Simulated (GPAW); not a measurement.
# BaTiO3: convergence and level of theory in optics

Aim: to see which settings the spectrum of BaTiO3 depends on, and what each costs.

Method: DFT, LDA, plane-wave PAW (GPAW data sets), scalar-relativistic, RPA, optical limit, in GPAW 26.7.0.

Report form: the programs' logs are mostly left out.

### 1. The structure

The structure is tetragonal, space group P4/mmm (No. 123). Conventional cell: a = 4.000 Å, b = 4.000 Å, c = 4.018 Å, α = 90.00°, β = 90.00°, γ = 90.00°. Nearest to Ba lie 12 O at 2.83 Å. Nearest to Ti lie 6 O at 2.00 to 2.01 Å. Nearest to O lie 2 Ti at 2.00 Å and 4 Ba at 2.83 Å. Nearest to O lie 2 Ti at 2.01 Å and 4 Ba at 2.83 Å. Farther neighbours and most contacts between anions are not listed.

### 2. Ground state

The self-consistent density comes first; it also tells whether there is a gap, which decides the occupations and the need for a Drude term.

This step: DFT, LDA, plane-wave PAW (GPAW data sets), scalar-relativistic, ground state (GPAW 26.7.0).

The input, gs.py:

```python
from ase import Atoms
from ase.dft.bandgap import bandgap
from gpaw import GPAW, PW, FermiDirac

atoms = Atoms(['Ba', 'Ti', 'O', 'O', 'O'],
              cell=[[3.999800000000, 0.000000000000, 0.000000000000],
                    [0.000000000000, 3.999800000000, 0.000000000000],
                    [0.000000000000, 0.000000000000, 4.018000000000]],
              scaled_positions=[[0.000000000000, 0.000000000000, 0.000000000000],
                                [0.500000000000, 0.500000000000, 0.500000000000],
                                [0.000000000000, 0.500000000000, 0.500000000000],
                                [0.500000000000, 0.000000000000, 0.500000000000],
                                [0.500000000000, 0.500000000000, 0.000000000000]],
              pbc=[True, True, True])
atoms.calc = GPAW(mode=PW(500), xc='LDA', kpts={'size': (6, 6, 6), 'gamma': True},
                  occupations=FermiDirac(0.05), maxiter=150, txt='gs.txt')
print('energy (eV)', atoms.get_potential_energy())
print('Fermi level (eV)', atoms.calc.get_fermi_level())
print('valence electrons', atoms.calc.get_number_of_electrons())
print('gap (eV)', bandgap(atoms.calc, output=None)[0])
print('direct gap (eV)', bandgap(atoms.calc, direct=True, output=None)[0])
atoms.calc.write('gs.gpw')
```

Launch:

```
$ OMP_NUM_THREADS=1 python gs.py
```

It took 40 s on 1 thread of Arm Neoverse V1, shared host; peak memory 0.18 GiB.

Read-outs, printed or worked out from the files:

- energy: -42.40 eV
- Fermi energy: 8.131 eV
- gap on the k-mesh: 1.683 eV
- direct gap on the mesh: 1.821 eV
- electrons: 40

There is a gap, 1.68 eV on this mesh (points off the mesh can give less), so no carriers' term is needed.

### 3. Bands for the response

The response needs many more empty bands than the density does.

This step: DFT, LDA, plane-wave PAW (GPAW data sets), scalar-relativistic, bands at fixed density (GPAW 26.7.0).

The input, nscf.py:

```python
from ase.dft.bandgap import bandgap
from gpaw import GPAW, FermiDirac

calc = GPAW('gs.gpw').fixed_density(kpts={'size': (8, 8, 8), 'gamma': True}, nbands=49, convergence={'bands': 43},
                                    occupations=FermiDirac(0.001), txt='nscf.txt')
print('gap (eV)', bandgap(calc, output=None)[0])
print('direct gap (eV)', bandgap(calc, direct=True, output=None)[0])
print('top band over the Fermi level (eV)', min(calc.get_eigenvalues(kpt=k)[42] for k in range(len(calc.get_ibz_k_points()))) - calc.get_fermi_level())
calc.write('full.gpw', mode='all')
```

Launch:

```
$ OMP_NUM_THREADS=1 python nscf.py
```

It took 2 min on 1 thread; peak memory 0.29 GiB.

### 4. Dielectric function, RPA

Local fields let the induced charge screen the field inside the cell, which as a rule lowers ε, most along directions where the density is uneven.

This step: DFT, LDA, plane-wave PAW (GPAW data sets), scalar-relativistic, RPA, optical limit (GPAW 26.7.0).

The input, df.py:

```python
from gpaw.response.df import DielectricFunction

df = DielectricFunction('full.gpw', frequencies={'type': 'nonlinear', 'domega0': 0.03, 'omega2': 8},
                        ecut=30,
                        eta=0.15,
                        nbands=43,
                        txt='df.txt')
for direction in ['x', 'z']:
    df.get_dielectric_function(xc='RPA', direction=direction, filename=f'df_{direction}.csv')
```

Launch:

```
$ OMP_NUM_THREADS=1 python df.py
```

Run time: 23 s. Hardware: 1 thread; peak memory 0.3 GiB.

Numbers from this step:

```
electronic dielectric constant ε∞, mean over x, y and z (by symmetry where fewer were run) : 6.330
main peak of Im epsilon, first axis                                                        : 3.953 eV
centre of weight of the strongest loss peak in the window                                  : 12.99 eV
```

Values under the direct gap are tails of Lorentzian lines. Table of Im ε by photon energy; read off at these points:

```
photon energy (eV)   E ∥ x   E ∥ z
              0.00       0       0
              0.50  0.0418  0.0417
              1.00   0.100  0.1000
              1.50   0.238   0.240
              2.00   0.910   0.906
              2.50    2.30    2.31
              3.00    3.79    3.77
              3.30    5.34    5.31
              3.50    4.57    4.54
              3.94    7.48    7.27
              4.00    7.44    7.25
              4.50    5.47    5.44
              5.00    3.80    3.86
              5.50    2.78    2.80
              6.00    3.19    3.13
              6.50    3.36    3.30
              7.00    4.47    4.56
              7.21    4.88    4.96
              7.27    4.95    4.92
              7.50    4.40    4.22
              8.00    3.90    3.78
              8.50    4.47    4.40
              9.00    4.89    4.91
              9.50    3.81    3.83
             10.00    3.89    3.84
             10.50    3.74    3.79
             11.00    2.62    2.60
             11.50    2.28    2.31
             12.00    1.76    1.76
             12.50    1.30    1.33
             13.00   0.960   0.973
             13.50   0.839   0.872
             14.00   0.935   0.947
             14.50    1.07    1.05
             15.00    1.20    1.21
             15.50    1.12    1.16
             16.00    1.34    1.30
             16.50    1.48    1.45
             17.00    1.69    1.68
             17.50    1.58    1.57
             18.00    1.91    1.94
             18.50    1.80    1.80
             19.00    1.85    1.86
             19.50    2.16    2.18
```

The most distinct maxima of the Im ε (E ∥ x) lie at 3.94, 7.27 and 9.02 eV, the highest at 3.94 eV. 

### 5. Long-range kernel, α = 0.5 with scissors of 1.5 eV

The long-range kernel −α/q² adds an attraction of electron and hole with one typed parameter; it suits continuum excitons, not bound series.

This step: DFT, LDA, plane-wave PAW (GPAW data sets), scalar-relativistic, linear-response TDDFT with the long-range kernel, α = 0.5, optical limit (GPAW 26.7.0).

The input, df.py:

```python
from gpaw.response.df import DielectricFunction

df = DielectricFunction('full.gpw', frequencies={'type': 'nonlinear', 'domega0': 0.03, 'omega2': 8},
                        ecut=30,
                        eta=0.15,
                        nbands=43,
                        eshift=1.5,
                        txt='df.txt')
for direction in ['x']:
    df.get_dielectric_function(xc='LR0.5', direction=direction, filename=f'df_{direction}.csv')
```

Launch:

```
$ OMP_NUM_THREADS=1 python df.py
```

Run time: 23 s. Hardware: 1 thread; peak memory 0.3 GiB.

Read-outs, printed or worked out from the files:

- electronic dielectric constant ε∞ along x: 6.051
- main peak of Im epsilon, first axis: 5.309 eV
- centre of weight of the strongest loss peak in the window: 14.54 eV

The Im ε has structure finer than the step of the table below, so its rows give means over 1 eV, whole bins alone (the curve runs from 0 to 19.9 eV). Peaks (eV: height): base run 3.9: 7.48, 7.3: 4.95, 9.0: 4.90; long-range kernel, α = 0.5 with scissors of 1.5 eV 4.7: 8.79, 5.3: 10.2, 8.7: 5.45.

The runs together. Im ε against photon energy; means over each step:

| photon energy (eV) | base run | long-range kernel, α = 0.5 with scissors of 1.5 eV |
| --- | --- | --- |
| 1 | 0.112 | 0.0451 |
| 2 | 0.982 | 0.125 |
| 3 | 3.83 | 0.633 |
| 4 | 6.48 | 4.10 |
| 5 | 3.76 | 8.52 |
| 6 | 3.03 | 5.92 |
| 7 | 4.37 | 3.42 |
| 8 | 4.20 | 4.31 |
| 9 | 4.37 | 4.72 |
| 10 | 3.87 | 4.66 |
| 11 | 2.76 | 3.82 |
| 12 | 1.83 | 2.99 |
| 13 | 0.999 | 2.10 |
| 14 | 0.959 | 1.19 |
| 15 | 1.21 | 0.873 |
| 16 | 1.32 | 1.11 |
| 17 | 1.58 | 1.25 |
| 18 | 1.76 | 1.51 |
| 19 | 1.91 | 1.68 |

ε∞ along x goes from 6.34 to 6.05, the main peak goes from 3.95 to 5.31 eV and the centre of weight of the strongest loss peak goes from 13.0 to 14.5 eV, at about the same cost with the bands' step included (this step alone took 23 s, against 23 s). Kernel and scissors change together here, so their effects are mixed. The two runs hold different numbers of directions, so their times don't compare closely.

### 6. Fewer bands

Transitions reach only as high as the empty bands summed, and the bands left out also lower the static response.

This step: DFT, LDA, plane-wave PAW (GPAW data sets), scalar-relativistic, RPA, optical limit (GPAW 26.7.0).

The input, df.py:

```python
from gpaw.response.df import DielectricFunction

df = DielectricFunction('full.gpw', frequencies={'type': 'nonlinear', 'domega0': 0.03, 'omega2': 8},
                        ecut=30,
                        eta=0.15,
                        nbands=27,
                        txt='df.txt')
for direction in ['x']:
    df.get_dielectric_function(xc='RPA', direction=direction, filename=f'df_{direction}.csv')
```

Launch:

```
$ OMP_NUM_THREADS=1 python df.py
```

It took 12 s on 1 thread; peak memory 0.3 GiB.

Numbers from this step:

* electronic dielectric constant ε∞ along x: 5.259
* main peak of Im epsilon, first axis: 3.956 eV

The runs together. Im ε against photon energy; read off at these points:

```
photon energy (eV)  base run  fewer bands
               0.0         0            0
               1.0     0.100       0.0976
               2.0     0.910        0.904
               3.0      3.79         3.76
               3.3      5.34         5.30
               4.0      7.44         7.40
               5.0      3.80         3.83
               6.0      3.19         3.17
               7.0      4.47         4.36
               7.3      4.93         4.76
               8.0      3.90            -
               9.0      4.89            -
              10.0      3.89            -
              11.0      2.62            -
              12.0      1.76            -
              13.0     0.960            -
              14.0     0.935            -
              15.0      1.20            -
              16.0      1.34            -
              17.0      1.69            -
              18.0      1.91            -
              19.0      1.85            -
```

ε∞ along x goes from 6.34 to 5.26 and the main peak hardly moves (3.953 to 3.956 eV), at about the same cost with the bands' step included (this step alone took 12 s, against 23 s). The two runs hold different numbers of directions, so their times don't compare closely.

### 7. Broadening, 0.5 eV

Only the lines' width or shape changes, not the transitions.

Edit df.py of step 6 so:

```diff
@@ -4,4 +4,4 @@
                         ecut=30,
-                        eta=0.15,
-                        nbands=27,
+                        eta=0.5,
+                        nbands=43,
                         txt='df.txt')
```

Launch:

```
$ OMP_NUM_THREADS=1 python df.py
```

The job ended after 25 s (1 thread; peak memory 0.3 GiB).

Read-outs, printed or worked out from the files:

* electronic dielectric constant ε∞ along x: 6.277
* main peak of Im epsilon, first axis: 4.056 eV
* centre of weight of the strongest loss peak in the window: 13.30 eV

The runs together. Im ε against photon energy; read off at these points:

```
photon energy (eV)  base run  broadening, 0.5 eV
              0.00         0                   0
              0.50    0.0418               0.132
              1.00     0.100               0.307
              1.50     0.238               0.620
              2.00     0.910                1.24
              2.50      2.30                2.23
              3.00      3.79                3.43
              3.30      5.34                4.13
              3.50      4.57                4.51
              3.94      7.48                5.32
              4.00      7.44                5.36
              4.07      7.32                5.37
              4.50      5.47                4.76
              5.00      3.80                3.78
              5.50      2.78                3.21
              6.00      3.19                3.23
              6.50      3.36                3.51
              7.00      4.47                4.00
              7.27      4.95                4.11
              7.50      4.40                4.07
              8.00      3.90                3.99
              8.50      4.47                4.13
              9.00      4.89                4.08
              9.50      3.81                3.76
             10.00      3.89                3.55
             10.50      3.74                3.20
             11.00      2.62                2.69
             11.50      2.28                2.32
             12.00      1.76                1.88
             12.50      1.30                1.48
             13.00     0.960                1.21
             13.50     0.839                1.10
             14.00     0.935                1.11
             14.50      1.07                1.18
             15.00      1.20                1.25
             15.50      1.12                1.27
             16.00      1.34                1.36
             16.50      1.48                1.47
             17.00      1.69                1.57
             17.50      1.58                1.62
             18.00      1.91                1.74
             18.50      1.80                1.79
             19.00      1.85                1.88
             19.50      2.16                2.07
```

ε∞ along x goes from 6.34 to 6.28, the main peak goes from 3.95 to 4.06 eV and the centre of weight of the strongest loss peak goes from 13.0 to 13.3 eV, at about the same cost with the bands' step included (this step alone took 25 s, against 23 s). The two runs hold different numbers of directions, so their times don't compare closely.

### 8. Coarser mesh, 4×4×4

The spectrum is a sum over the zone, so the mesh is the first thing to converge.

This step: DFT, LDA, plane-wave PAW (GPAW data sets), scalar-relativistic, bands at fixed density (GPAW 26.7.0).

Edit nscf.py of step 3 so:

```diff
@@ -3,3 +3,3 @@
 
-calc = GPAW('gs.gpw').fixed_density(kpts={'size': (8, 8, 8), 'gamma': True}, nbands=49, convergence={'bands': 43},
+calc = GPAW('gs.gpw').fixed_density(kpts={'size': (4, 4, 4), 'gamma': True}, nbands=49, convergence={'bands': 43},
                                     occupations=FermiDirac(0.001), txt='nscf.txt')
```

Launch:

```
$ OMP_NUM_THREADS=1 python nscf.py
```

It took 28 s on 1 thread; peak memory 0.19 GiB.

Against step 3 (now k-mesh 4×4×4), the gap on the k-mesh stays at 1.68 eV.

### 9. Dielectric function on the coarser mesh, 4×4×4

This step: DFT, LDA, plane-wave PAW (GPAW data sets), scalar-relativistic, RPA, optical limit (GPAW 26.7.0).

Edit df.py of step 7 so:

```diff
@@ -4,3 +4,3 @@
                         ecut=30,
-                        eta=0.5,
+                        eta=0.15,
                         nbands=43,
```

Launch:

```
$ OMP_NUM_THREADS=1 python df.py
```

The job ended after 6.8 s (1 thread; peak memory 0.29 GiB).

Numbers from this step:

- electronic dielectric constant ε∞ along x: 6.851
- centre of weight of the strongest loss peak in the window: 12.93 eV

The sum runs over mesh points 0.39 Å⁻¹ apart with no interpolation, so peaks are partly noise of the mesh, and static values can be far off.

The Im ε has structure finer than the step of the table below, so its rows give means over 1 eV, whole bins alone (the curve runs from 0 to 19.9 eV). Peaks (eV: height): base run 3.9: 7.48, 7.3: 4.95, 9.0: 4.90; dielectric function on the coarser mesh, 4×4×4 2.2: 4.19, 4.2: 9.60, 5.5: 5.90, 6.0: 5.34, 6.5: 4.46, 7.7: 4.48, 9.0: 6.22.

The runs together. Im ε against photon energy; means over each step:

```csv
photon energy (eV),base run,"dielectric function on the coarser mesh, 4×4×4"
1,0.112,0.186
2,0.982,2.25
3,3.83,3.01
4,6.48,7.68
5,3.76,3.73
6,3.03,4.29
7,4.37,3.41
8,4.20,3.61
9,4.37,4.94
10,3.87,4.04
11,2.76,2.59
12,1.83,1.81
13,0.999,1.02
14,0.959,1.12
15,1.21,1.22
16,1.32,1.24
17,1.58,1.38
18,1.76,1.87
19,1.91,1.95
```

ε∞ along x goes from 6.34 to 6.85 and the centre of weight of the strongest loss peak goes from 13.0 to 12.9 eV, in 25 % of the base run's time with the bands' step included (this step alone took 6.8 s, against 23 s). The two runs hold different numbers of directions, so their times don't compare closely.

### 10. Runs side by side

Times include the step that made the bands; memory is that of the last step alone.

Times are for 1 thread of Arm Neoverse V1, shared host. Results by setting:

```csv
no.,run,electronic dielectric constant ε∞ along x,time,memory (GiB)
1,"dielectric function, RPA",6.336,2.4 min,0.3
2,"long-range kernel, α = 0.5 with scissors of 1.5 eV",6.051,2.4 min,0.3
3,fewer bands,5.259,2.2 min,0.3
4,"broadening, 0.5 eV",6.277,2.4 min,0.3
5,"dielectric function on the coarser mesh, 4×4×4 (k not converged)",6.851,35 s,0.29
```

### 11. Outcome

| Item | Value |
| --- | --- |
| electronic dielectric constant ε∞, mean over x, y and z (by symmetry where fewer were run) (RPA) | 6.33 |
| main peak of Im epsilon, first axis | 3.95 eV |
| centre of weight of the strongest loss peak in the window, first axis | 13.0 eV |

**Reading.** ε∞ moves most in “fewer bands, E ∥ x” (-17 %), “dielectric function on the coarser mesh, 4×4×4, E ∥ x” (+8 %) and “long-range kernel, α = 0.5 with scissors of 1.5 eV, E ∥ x” (-4 %). It changes by under 1 % in “broadening, 0.5 eV, E ∥ x”. On the mesh the gap is 1.68 eV and the least direct gap 1.82 eV, so on this mesh the band edges lie at different points. Across the runs of step 10 the electronic dielectric constant ε∞ along x runs from 5.26 (fewer bands) to 6.85 (dielectric function on the coarser mesh, 4×4×4 (k not converged)), while the wall time spans a factor of 4.1. In the base spectrum excitons and phonon-assisted transitions are missing; LDA gaps are as a rule too small, which pulls the onset down and ε∞ up. Long-range and bootstrap kernels model the attraction of electron and hole only roughly. Spin-orbit coupling is left out although heavy atoms are present. The sum runs over mesh points, so small or evenly spaced maxima can still be ripples of the mesh. The curves end at 20 eV, about where the summed bands run out. In this version of GPAW the matrix elements of the optical limit are incomplete, which can lower ε − 1 by up to a tenth where first-row anions or d states rule, and shift it by more in d metals.

[Machine, clock and banner lines and Python warnings are left out of the logs.]

[Logs are printed without paths, hosts, clocks, repeated set-up lines and the standing remarks that a program may print on its own settings, such as how far it seeks lower states.]

[Hosts, paths, dates, database ids (printed as entryN), source tags and the programs' standing remarks are cut or masked in the printed files.]
